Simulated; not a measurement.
# NiPt3: which magnetic order is lowest

A self-consistent run ends on one state, which hangs on the start. Several orders of NiPt3 are therefore started and their energies compared.

Main program and level: unnamed code; PBEsol; plane-wave spin-polarised DFT, collinear, PAW, self-consistent single point; PAW set soft_1.

**1. The starting structure**

Symmetry: Pm-3m, No. 221, cubic system. Conventional cell: a = 3.855 Å, b = 3.855 Å, c = 3.855 Å, α = 90.00°, β = 90.00°, γ = 90.00°. Nearest to Ni lie 12 Pt at 2.73 Å. Nearest to Pt lie 4 Ni at 2.73 Å and 8 Pt at 2.73 Å. Farther neighbours are not listed.

**2. Start 1: ferro +**

The first start has every moment pointing the same way.

File input.yaml:

```yaml
crystal:
  lattice:
    - [3.8550366, 0.0, 0.0]
    - [0.0, 3.8550366, 0.0]
    - [0.0, 0.0, 3.8550366]
  atoms:
    - { symbol: Ni, position: [0.0, 0.0, 0.0], spin: 1.0 }
    - { symbol: Pt, position: [0.0, 0.5, 0.5] }
    - { symbol: Pt, position: [0.5, 0.0, 0.5] }
    - { symbol: Pt, position: [0.5, 0.5, 0.0] }
magnetization:
  spin_polarized: true
kpoints:
  mp_grid: { grid: [10, 10, 10] }
hamiltonian:
  xc: pbesol
  pseudopotentials: { kind: paw, paw: { folder: soft_1 }, xc_functional: pbe }
scf:
  occupations: { method: fermi_dirac, width: 0.1 }
  lower_state_search: "off"
checkpoint:
  write: ground.run
  compress: false
  write_wavefunctions: false
  write_every: 100000
```

On the command line:

```bash
$ dft run input.yaml --threads 4 --pin off --max-ram 8192MiB --backend cpu --events-out ev --progress --plain --runs-dir out
```

Numbers of over 12 decimals in the logs are rounded to 6 here.

The program printed:

```text
Engine: dft, aarch64-unknown-linux-gnu
Pseudopotentials: kind: paw
Pseudopotential: Ni, paw, valence charge 18, recommended cutoff 420 eV (normal), soft_1/Ni.paw
Pseudopotential: Pt, paw, valence charge 18, recommended cutoff 420 eV (normal), soft_1/Pt.paw
Functional definition: PBEsol
  exchange = pbesol_x
  correlation = pbesol_c
Crystal: 4 atoms, lattice volume = 57.291 Å³
Basis set: ecut = 420 eV, 1141 PW (Γ)
Bands: 44, of which v1, the nominal top of the filled ones, is band 36 counted from 1 (35 counted from 0)
Symmetry: 48 space group operations
Space group: Pm-3m (ITA 221), of the structure as read, at distance tolerance 3.9e-5 Å
Magnetic group: BNS 221.92 (UNI 1594), of the structure as read, at distance tolerance 3.9e-5 Å
k-points: 56 of 1000
Non-local potential: Ni, projectors of the file, l = 0: 3, l = 1: 2, l = 2: 3, l = 3: 1
Non-local potential: Pt, projectors of the file, l = 0: 3, l = 1: 2, l = 2: 2, l = 3: 1
PAW form: soft (Blöchl's): semilocal exchange-correlation on the pseudo side does not see the compensation charge
PAW frozen core: Ni, regenerated for the run's functional, and the local potential with it (the file was generated under x = pbe(κ = 0.804, μ = 0.219515), c = pbe(β = 0.066725))
PAW frozen core: Pt, regenerated for the run's functional, and the local potential with it (the file was generated under x = pbe(κ = 0.804, μ = 0.219515), c = pbe(β = 0.066725))
PAW one-centre angular grid: Ni, 590 points (default); XC on 64 Gauss nodes
PAW one-centre angular grid: Pt, 590 points (default); XC on 64 Gauss nodes
Initial density: superposition of atomic densities (chi_scale 0.1, normalization cell)
Starting moments: Σ|m| = 1 μB on 1 of 4 sites
Initial wavefunctions: pseudopotential atomic-orbital guess
Functional: x = pbesol(κ = 0.804, μ = 0.123457), c = pbesol(β = 0.046)
SCF iter   1: F=—  HF=-42966.564315 eV  |F-HF|=—  |Δ(HF+E_count)|=         —  Δρ=1.68e-1 (↑7.87e-2 ↓1.68e-1)  dr2=3.62e1  dr2_m=1.59e0  M=0.108 μB ∫|m|=0.137 μB  β_m=0.30  ethr=3.10e-3  ⟨swp⟩=5.5  Hψ=15819  notcnv=0  defer=18
preconditioner: auto → Kerker (q_TF=auto, 2.834 Å⁻¹)  [metal: Δε(μ)=0.012 eV  Ē_g=9.084 eV  σ=0.100 eV  W_gap=0.03  n_scr=26 (ndim 8)  ℏωp=31.0 eV  f_vac=0.000  D(μ)=3.42/eV (n_scr^D=32)]
spin=Collinear: Kerker preconditioning applied to the charge; magnetization (m = ρ↑ − ρ↓) channel mixes plain (no charge-response kernel on spin).
SCF iter   2: F=—  HF=-42962.834060 eV  |F-HF|=—  |Δ(HF+E_count)|=    3.73e0  Δρ=8.43e-2 (↑6.75e-2 ↓8.43e-2)  dr2=6.88e0  dr2_m=5.14e-2  M=1.061 μB ∫|m|=1.078 μB  β_m=1.00  ethr=3.10e-3  ⟨swp⟩=3.0  Hψ=11185  notcnv=0  defer=139
SCF iter   3: F=—  HF=-42962.207526 eV  |F-HF|=—  |Δ(HF+E_count)|=   6.27e-1  Δρ=7.85e-2 (↑3.20e-2 ↓7.85e-2)  dr2=7.36e0  dr2_m=6.50e-1  M=0.387 μB ∫|m|=0.455 μB  β_m=0.30  ethr=3.10e-3  ⟨swp⟩=2.2  Hψ=10666  notcnv=0  defer=109
SCF iter   4: F=—  HF=-42961.972958 eV  |F-HF|=—  |Δ(HF+E_count)|=   2.35e-1  Δρ=1.19e-1 (↑6.02e-2 ↓1.19e-1)  dr2=1.52e1  dr2_m=5.14e-1  M=1.435 μB ∫|m|=1.466 μB  β_m=1.00  ethr=3.10e-3  ⟨swp⟩=2.4  Hψ=8233  notcnv=0  defer=123
SCF iter   5: F=—  HF=-42961.462723 eV  |F-HF|=—  |Δ(HF+E_count)|=   5.10e-1  Δρ=6.96e-2 (↑1.74e-2 ↓6.96e-2)  dr2=1.98e0  dr2_m=9.07e-1  M=0.694 μB ∫|m|=0.763 μB  β_m=0.30  ethr=3.10e-3  ⟨swp⟩=2.0  Hψ=7437  notcnv=0  defer=116
SCF iter   6: F=—  HF=-42961.405368 eV  |F-HF|=—  |Δ(HF+E_count)|=   5.74e-2  Δρ=1.49e-2 (↑1.49e-2 ↓1.18e-2)  dr2=8.65e-3  dr2_m=9.28e-2  M=1.011 μB ∫|m|=1.068 μB  β_m=0.30  ethr=2.75e-3  ⟨swp⟩=2.0  Hψ=6133  notcnv=0  defer=127
SCF iter   7: F=—  HF=-42961.429716 eV  |F-HF|=—  |Δ(HF+E_count)|=   2.43e-2  Δρ=1.39e-2 (↑8.97e-3 ↓1.39e-2)  dr2=1.33e-2  dr2_m=6.80e-2  M=0.974 μB ∫|m|=1.035 μB  β_m=0.30  ethr=1.20e-5  ⟨swp⟩=2.2  Hψ=7582  notcnv=0  defer=128
SCF iter   8: F=—  HF=-42961.445590 eV  |F-HF|=—  |Δ(HF+E_count)|=   1.59e-2  Δρ=1.38e-2 (↑5.35e-3 ↓1.38e-2)  dr2=4.35e-2  dr2_m=4.75e-2  M=0.946 μB ∫|m|=1.010 μB  β_m=0.30  ethr=1.20e-5  ⟨swp⟩=2.0  Hψ=8057  notcnv=0  defer=128
Mixer restart at iter 8: flushing history
spin-set hold released at iteration 8 (site moments contracting): the magnetisation degrees of freedom join the quasi-Newton model from the next iteration; the mixer history was flushed
SCF iter   9: F=—  HF=-42961.453819 eV  |F-HF|=—  |Δ(HF+E_count)|=   8.23e-3  Δρ=8.21e-3 (↑8.21e-3 ↓4.68e-3)  dr2=7.15e-2  dr2_m=1.94e-3  M=1.044 μB ∫|m|=1.107 μB  β_m=0.26  ethr=1.20e-5  ⟨swp⟩=2.0  Hψ=9034  notcnv=0  defer=128
SCF iter  10: F=—  HF=-42961.452801 eV  |F-HF|=—  |Δ(HF+E_count)|=   1.02e-3  Δρ=1.00e-2 (↑2.61e-3 ↓1.00e-2)  dr2=3.17e-2  dr2_m=2.04e-2  M=0.954 μB ∫|m|=1.020 μB  β_m=0.20  ethr=1.20e-5  ⟨swp⟩=2.0  Hψ=9680  notcnv=0  defer=126
SCF iter  11: F=—  HF=-42961.454343 eV  |F-HF|=—  |Δ(HF+E_count)|=   1.54e-3  Δρ=4.20e-3 (↑2.12e-3 ↓4.20e-3)  dr2=2.85e-3  dr2_m=5.21e-3  M=0.984 μB ∫|m|=1.051 μB  β_m=0.65  ethr=1.20e-5  ⟨swp⟩=1.1  Hψ=5256  notcnv=0  defer=121
SCF iter  12: F=—  HF=-42961.456078 eV  |F-HF|=—  |Δ(HF+E_count)|=   1.74e-3  Δρ=6.55e-4 (↑6.55e-4 ↓1.82e-4)  dr2=1.77e-4  dr2_m=6.61e-5  M=1.011 μB ∫|m|=1.080 μB  β_m=0.82  ethr=3.96e-6  ⟨swp⟩=2.0  Hψ=5698  notcnv=0  defer=121
SCF iter  13: F=—  HF=-42961.456232 eV  |F-HF|=—  |Δ(HF+E_count)|=   1.54e-4  Δρ=4.61e-4 (↑1.17e-4 ↓4.61e-4)  dr2=1.62e-4  dr2_m=1.71e-5  M=1.015 μB ∫|m|=1.086 μB  β_m=0.91  ethr=2.46e-7  ⟨swp⟩=2.0  Hψ=7552  notcnv=0  defer=121
SCF iter  14: F=—  HF=-42961.456241 eV  |F-HF|=—  |Δ(HF+E_count)|=   8.64e-6  Δρ=2.85e-4 (↑1.17e-4 ↓2.85e-4)  dr2=6.84e-5  dr2_m=4.08e-6  M=1.019 μB ∫|m|=1.091 μB  β_m=0.62  ethr=2.25e-7  ⟨swp⟩=1.0  Hψ=4827  notcnv=0  defer=121
SCF iter  15: F=—  HF=-42961.456229 eV  |F-HF|=—  |Δ(HF+E_count)|=   1.13e-5  Δρ=4.05e-5 (↑9.22e-6 ↓4.05e-5)  dr2=1.09e-6  dr2_m=2.44e-7  M=1.025 μB ∫|m|=1.098 μB  β_m=0.81  ethr=9.50e-8  ⟨swp⟩=1.5  Hψ=5079  notcnv=0  defer=121
SCF iter  16: F=—  HF=-42961.456230 eV  |F-HF|=—  |Δ(HF+E_count)|=   1.75e-7  Δρ=4.25e-5 (↑9.40e-6 ↓4.25e-5)  dr2=1.48e-6  dr2_m=1.71e-7  M=1.026 μB ∫|m|=1.099 μB  β_m=0.91  ethr=1.51e-9  ⟨swp⟩=1.6  Hψ=5293  notcnv=0  defer=121
SCF iter  17: F=—  HF=-42961.456230 eV  |F-HF|=—  |Δ(HF+E_count)|=   4.71e-8  Δρ=1.43e-5 (↑5.05e-6 ↓1.43e-5)  dr2=1.85e-7  dr2_m=1.15e-8  M=1.026 μB ∫|m|=1.099 μB  β_m=0.71  ethr=1.51e-9  ⟨swp⟩=1.0  Hψ=4805  notcnv=0  defer=121
SCF iter  18: F=-42961.456230 eV  HF=-42961.456230 eV  |F-HF|=1.24e-10  |Δ(HF+E_count)|=   8.05e-9  Δρ=3.72e-7 (↑3.26e-7 ↓3.72e-7)  dr2=2.52e-10  dr2_m=2.75e-11  M=1.026 μB ∫|m|=1.099 μB  ethr=1.39e-10  ⟨swp⟩=2.0  Hψ=9400  notcnv=0
SCF 1 converged in 18 iterations: F = -42961.456230 eV  dr2 = 2.52e-10
  greatest PAW one-centre occupation: 1.001 electrons in one spin orbital (limit 2), on the Ni atom at site 0 (counted from 0), in its partial waves of l = 1
SCF converged after 18 iterations
Magnetization: 1.0258 μB (36.5129 up, 35.4871 down)
Absolute magnetization: 1.0991 μB (∫|ρ↑−ρ↓|, with the PAW one-centre terms)
Spin contamination: 0.0407 ħ² per cell (⟨S²⟩ above its minimum at these occupations)
Per-site moments (μB) at R_I (Å): [(0.647863, 1.124443), (0.136546, 1.124443), (0.136546, 1.124443), (0.136546, 1.124443)]
Free energy (F): -42961.456230 eV
Harris-Foulkes:  -42961.456230 eV  (|F-HF|=1.24e-10)
Internal energy: -42961.246371 eV  (E = F + TS)
E sigma→0 (E₀):  -42961.351300 eV
Entropy (-TS):   -0.209858 eV (-52.465 meV/atom)
Fermi energy:    21.619425 eV
--- Per-component energies (eV) ---
  E_band       = -699.925837
  E_kinetic    = 2126.646188
  E_local      = -7249.849796  (includes V_loc(G=0)·N_el)
  E_nonlocal   = 507.685180
  E_hartree    = 3215.696884
  E_xc         = -804.295033
  E_vxc        = -956.867470  (∫ρ·V_xc dr)
  E_paw        = -29660.707229  (= ΣΔE_a)
  E_vpaw       = -1558.938190  (= ΣTr[D̂ρ^β])
  E_aug_tail   = 0.004275  (compensation charges beyond the density's cutoff)
  E_ewald      = -11097.485224
  E_core_change = 1.058383  (= ΣΔE_core)
  E_smearing   = -0.209858  (= −TS)
  E_closure    = -0.000000  (closes the sum)
  Σ components = -42961.456230   (vs F -42961.456230, Δ=0.00e0)
```

It took 9.8 s on 4 threads of Arm Neoverse V1, shared host; peak memory 0.49 GiB.

The column dr2 measures how far the density is from self-consistency, as an energy; F and HF (Harris–Foulkes) agree once it is small.

Site moment by atom:

| atom | site moment (μB) |
| --- | --- |
| Ni1 | 0.648 |
| Pt2 | 0.137 |
| Pt3 | 0.137 |
| Pt4 | 0.137 |

The run ends ferromagnetic, with moments up to 0.648 μB.

**3. Run 2 (antiferro q=(1/2,1/2,1/2) +−)**

Wavevectors q are in fractions of the reciprocal vectors of the first cell as typed.

Opposed moments come next; the k mesh has the same density, so that energies compare.

This order needs a doubled cell of 8 atoms.

input.yaml, the sections that differ from step 2:

```yaml
crystal:
  lattice:
    - [7.7100732, 0.0, 0.0]
    - [3.8550366, 3.8550366, 0.0]
    - [3.8550366, 0.0, 3.8550366]
  atoms:
    - { symbol: Ni, position: [0.0, 0.0, 0.0], spin: 1.0 }
    - { symbol: Ni, position: [0.5, 0.0, 0.0], spin: -1.0 }
    - { symbol: Pt, position: [0.5, 0.5, 0.5] }
    - { symbol: Pt, position: [0.0, 0.5, 0.5] }
    - { symbol: Pt, position: [0.0, 0.0, 0.5] }
    - { symbol: Pt, position: [0.5, 0.0, 0.5] }
    - { symbol: Pt, position: [0.0, 0.5, 0.0] }
    - { symbol: Pt, position: [0.5, 0.5, 0.0] }
kpoints:
  mp_grid: { grid: [5, 10, 10] }
# magnetization, hamiltonian, scf, checkpoint: as in step 2
```

The program printed:

```text
[...]
Crystal: 8 atoms, lattice volume = 114.582 Å³
Basis set: ecut = 420 eV, 2229 PW (Γ)
Bands: 88, of which v1, the nominal top of the filled ones, is band 72 counted from 1 (71 counted from 0)
[... 1 set-up line as in the run before ...]
[...]
k-points: 28 of 500
[...]
Starting moments: Σ|m| = 2 μB on 2 of 8 sites
Starting magnetic order: antiferromagnet; a translation exchanges its spin sublattices: spin-degenerate at every k-point
[...]
SCF iter   1: F=—  HF=-85933.128955 eV  |F-HF|=—  |Δ(HF+E_count)|=         —  Δρ=1.31e-1 (↑1.31e-1 ↓1.31e-1)  dr2=7.24e1  dr2_m=3.18e0  M=0.000 μB ∫|m|=0.242 μB  β_m=0.30  ethr=3.10e-3  ⟨swp⟩=4.8  Hψ=7581  notcnv=0  defer=47
[...]
SCF iter  19: F=-85922.909076 eV  HF=-85922.909076 eV  |F-HF|=5.38e-10  |Δ(HF+E_count)|=   2.36e-8  Δρ=7.81e-7 (↑7.81e-7 ↓7.81e-7)  dr2=1.71e-9  dr2_m=2.59e-10  M=0.000 μB ∫|m|=1.823 μB  ethr=6.94e-11  ⟨swp⟩=2.0  Hψ=6125  notcnv=0
SCF 1 converged in 19 iterations: F = -85922.909076 eV  dr2 = 1.71e-9
[...]
SCF converged after 19 iterations
Magnetization: 0.0000 μB (72.0000 up, 72.0000 down)
Absolute magnetization: 1.8430 μB (∫|ρ↑−ρ↓|, with the PAW one-centre terms)
[...]
Per-site moments (μB) at R_I (Å): [(0.738512, 1.124443), (-0.738512, 1.124443), (-2.8914300799965115e-18, 1.124443), (8.71811016715474e-18, 1.124443), (-1.9144188256890557e-17, 1.124443), (1.4020492576394195e-17, 1.124443), (-3.806869269725118e-17, 1.124443), (4.7928195907960636e-17, 1.124443)]
Free energy (F): -85922.909076 eV
[...]
Internal energy: -85922.498768 eV  (E = F + TS)
E sigma→0 (E₀):  -85922.703922 eV
Entropy (-TS):   -0.410309 eV (-51.289 meV/atom)
Fermi energy:    21.613351 eV
[...]
```

Run time: 8.1 s. Hardware: 4 threads; peak memory 0.77 GiB.

Site moment by atom:

| atom | site moment (μB) |
| --- | --- |
| Ni1 | 0.739 |
| Ni2 | -0.739 |
| Pt3 | 0.000 |
| Pt4 | 0.000 |
| Pt5 | 0.000 |
| Pt6 | 0.000 |
| Pt7 | 0.000 |
| Pt8 | 0.000 |

The run ends antiferromagnetic, with moments up to 0.739 μB, 0.423 meV an atom above the first run in free energy.

**4. Start 3: antiferro q=(0,0,1/2) +−**

A self-consistent run from these starting moments shows which magnetic state they lead to.

This order needs a doubled cell of 8 atoms.

This run holds the same structure in another cell (a 7.710 → 3.855 Å, b 5.452 → 3.855 Å, c 5.452 → 7.710 Å, α 60.0 → 90.0°, β 45.0 → 90.0°, γ 45.0 → 90.0°).

input.yaml, the sections that differ from step 3:

```yaml
crystal:
  lattice:
    - [3.8550366, 0.0, 0.0]
    - [0.0, 3.8550366, 0.0]
    - [0.0, 0.0, 7.7100732]
  atoms:
    - { symbol: Ni, position: [0.0, 0.0, 0.0], spin: 1.0 }
    - { symbol: Ni, position: [0.0, 0.0, 0.5], spin: -1.0 }
    - { symbol: Pt, position: [0.0, 0.5, 0.25] }
    - { symbol: Pt, position: [0.0, 0.5, 0.75] }
    - { symbol: Pt, position: [0.5, 0.0, 0.25] }
    - { symbol: Pt, position: [0.5, 0.0, 0.75] }
    - { symbol: Pt, position: [0.5, 0.5, 0.0] }
    - { symbol: Pt, position: [0.5, 0.5, 0.5] }
kpoints:
  mp_grid: { grid: [10, 10, 5] }
# magnetization, hamiltonian, scf, checkpoint: as in step 3
```

The program printed:

```text
[...]
Crystal: 8 atoms, lattice volume = 114.582 Å³
Basis set: ecut = 420 eV, 2281 PW (Γ)
Bands: 88, of which v1, the nominal top of the filled ones, is band 72 counted from 1 (71 counted from 0)
Symmetry: 16 space group operations
[...]
k-points: 63 of 500
[...]
Starting moments: Σ|m| = 2 μB on 2 of 8 sites
[...]
Free energy (F): -85922.881285 eV
[...]
Internal energy: -85922.416384 eV  (E = F + TS)
E sigma→0 (E₀):  -85922.648835 eV
Entropy (-TS):   -0.464901 eV (-58.113 meV/atom)
Fermi energy:    21.595940 eV
[...]
[key lines of the parts left out:]
SCF converged after 22 iterations
Magnetization: 0.0000 μB (72.0000 up, 72.0000 down)
```

Elapsed: 23 s, on 4 threads; peak memory 1 GiB; 92 s of CPU time.

Site moment by atom:

| atom | site moment (μB) |
| --- | --- |
| Ni1 | 0.350 |
| Ni2 | -0.350 |
| Pt3 | 0.000 |
| Pt4 | 0.000 |
| Pt5 | 0.000 |
| Pt6 | 0.000 |
| Pt7 | 0.034 |
| Pt8 | -0.034 |

The run ends antiferromagnetic, with moments up to 0.350 μB, 3.90 meV an atom above the first run in free energy.

**5. Order 4, typed as antiferro q=(0,1/2,1/2) +−**

A self-consistent run from these starting moments shows which magnetic state they lead to.

This order needs a doubled cell of 8 atoms.

This run holds the same structure in another cell (b 3.855 → 7.710 Å, c 7.710 → 5.452 Å, α 90.0 → 45.0°).

input.yaml, the sections that differ from step 4:

```yaml
crystal:
  lattice:
    - [3.8550366, 0.0, 0.0]
    - [0.0, 7.7100732, 0.0]
    - [0.0, 3.8550366, 3.8550366]
  atoms:
    - { symbol: Ni, position: [0.0, 0.0, 0.0], spin: 1.0 }
    - { symbol: Ni, position: [0.0, 0.5, 0.0], spin: -1.0 }
    - { symbol: Pt, position: [0.0, 0.0, 0.5] }
    - { symbol: Pt, position: [0.0, 0.5, 0.5] }
    - { symbol: Pt, position: [0.5, 0.75, 0.5] }
    - { symbol: Pt, position: [0.5, 0.25, 0.5] }
    - { symbol: Pt, position: [0.5, 0.25, 0.0] }
    - { symbol: Pt, position: [0.5, 0.75, 0.0] }
kpoints:
  mp_grid: { grid: [10, 5, 10] }
# magnetization, hamiltonian, scf, checkpoint: as in step 4
```

The program printed:

```text
[...]
Crystal: 8 atoms, lattice volume = 114.582 Å³
Basis set: ecut = 420 eV, 2233 PW (Γ)
Bands: 88, of which v1, the nominal top of the filled ones, is band 72 counted from 1 (71 counted from 0)
[... 1 set-up line as in the run before ...]
[...]
k-points: 72 of 500
[...]
Starting moments: Σ|m| = 2 μB on 2 of 8 sites
[...]
Free energy (F): -85922.879488 eV
[...]
Internal energy: -85922.403164 eV  (E = F + TS)
E sigma→0 (E₀):  -85922.641326 eV
Entropy (-TS):   -0.476324 eV (-59.541 meV/atom)
Fermi energy:    21.589640 eV
[...]
[key lines of the parts left out:]
SCF converged after 31 iterations
Magnetization: 0.0000 μB (72.0000 up, 72.0000 down)
```

Run time: 42 s. Hardware: 4 threads; peak memory 1.1 GiB; 2.8 min of CPU time.

The run ends non-magnetic by the rule used here (no moment over 0.15 μB; the largest is 0.002), 4.12 meV an atom above the first run in free energy.

**6. The states side by side**

Lowest of the starts tried; no proof of the ground state; «order kept» is no where a typed moment turned over or fell under 0.15 μB. Ranking, by row:

| typed order | final state | order kept | energy over the lowest (meV an atom) | energy (meV a magnetic atom) | largest moment (μB) | net moment (μB a cell) | atoms |
| --- | --- | --- | --- | --- | --- | --- | --- |
| ferro + | ferromagnetic | yes | 0 | 0 | 0.648 | 1.026 | 4 |
| antiferro q=(1/2,1/2,1/2) +- | antiferromagnetic | yes | 0.423 | 1.691 | 0.739 | 0 | 8 |
| antiferro q=(0,0,1/2) +- | antiferromagnetic | yes | 3.897 | 15.59 | 0.35 | 0 | 8 |
| antiferro q=(0,1/2,1/2) +- | non-magnetic | no | 4.121 | 16.49 | 0.002 | 0 | 8 |

**7. Check by the couplings**

Couplings from a run on the lowest state (constrained moments), the nearest shells, then any above a tenth of the largest J:

| pair | distance (Å) | mean J (meV) | range within the shell (meV) |
| --- | --- | --- | --- |
| Ni–Ni | 3.86 | -0.0649 | 0 |
| Ni–Ni | 5.45 | 1.13 | 0 |
| Ni–Ni | 6.68 | -0.0844 | 0 |
| Ni–Ni | 7.71 | -0.0329 | 0 |
| Ni–Ni | 8.62 | 0.0861 | 0 |
| Ni–Ni | 9.44 | 0.0679 | 0 |

With E = −Σ J e·e over ordered pairs, summed pair by pair out to 10.90 Å, the orders cost (meV a magnetic atom):

| typed order | self-consistent | from the couplings |
| --- | --- | --- |
| ferro + | 0.0 | 0.0 |
| antiferro q=(1/2,1/2,1/2) +- | 1.7 | 2.0 |
| antiferro q=(0,0,1/2) +- | 15.6 | 20.0 |

**8. What came out**

```
lowest state found                : ferromagnetic (typed ferro +)
largest site moment in that state : 0.648 μB
net moment a cell in that state   : 1.03 μB
next state                        : antiferromagnetic, 1.69 meV a magnetic atom higher
```

**Reading.** Of the runs that finished, the ferromagnetic state from the start «ferro +» lies lowest, with moments up to 0.648 μB, 1.7 meV a magnetic atom below the next, an antiferromagnetic state. The two lowest states lie so close that the mesh, the functional or spin–orbit coupling could swap them. 1 of 4 starts lost or turned typed moments, so their energies belong to the state reached, not the one typed. The couplings rank the orders as the self-consistent runs do; the largest miss is 4.36 meV, on an order at 15.6 meV. The smearing matters: by the energies extrapolated to zero width, «antiferro q=(1/2,1/2,1/2) +−» would come first. These are free energies at a smearing of 0.1 eV; extrapolated to zero width the step to the next state is -0.661 meV a magnetic atom.

Caveats: Only free energies at a smearing of 0.1 eV are compared; with states at the Fermi level the differences shift at zero width. Only 4 distinct collinear end states were compared; further patterns, canted and longer-period orders are not in the ranking. The cell is a computed entry of a database, at its computed volume; whether it is the phase that this substance takes at low temperature was not checked, so the results belong to this structure alone. The program's own search for lower states was off in the run that this rests on.

[Logs and program files are shortened in this print: banners, set-up blocks, solver, clock and traceback lines can be left out without a mark of their own.]

[Logs are printed without paths, hosts, clocks, repeated set-up lines and the standing remarks that a program may print on its own settings, such as how far it seeks lower states.]

[Hosts, paths, dates, database ids (printed as entryN), source tags and the programs' standing remarks are cut or masked in the printed files.]

[Where a cell is said to come from a database of computed structures, the database is the Materials Project.]
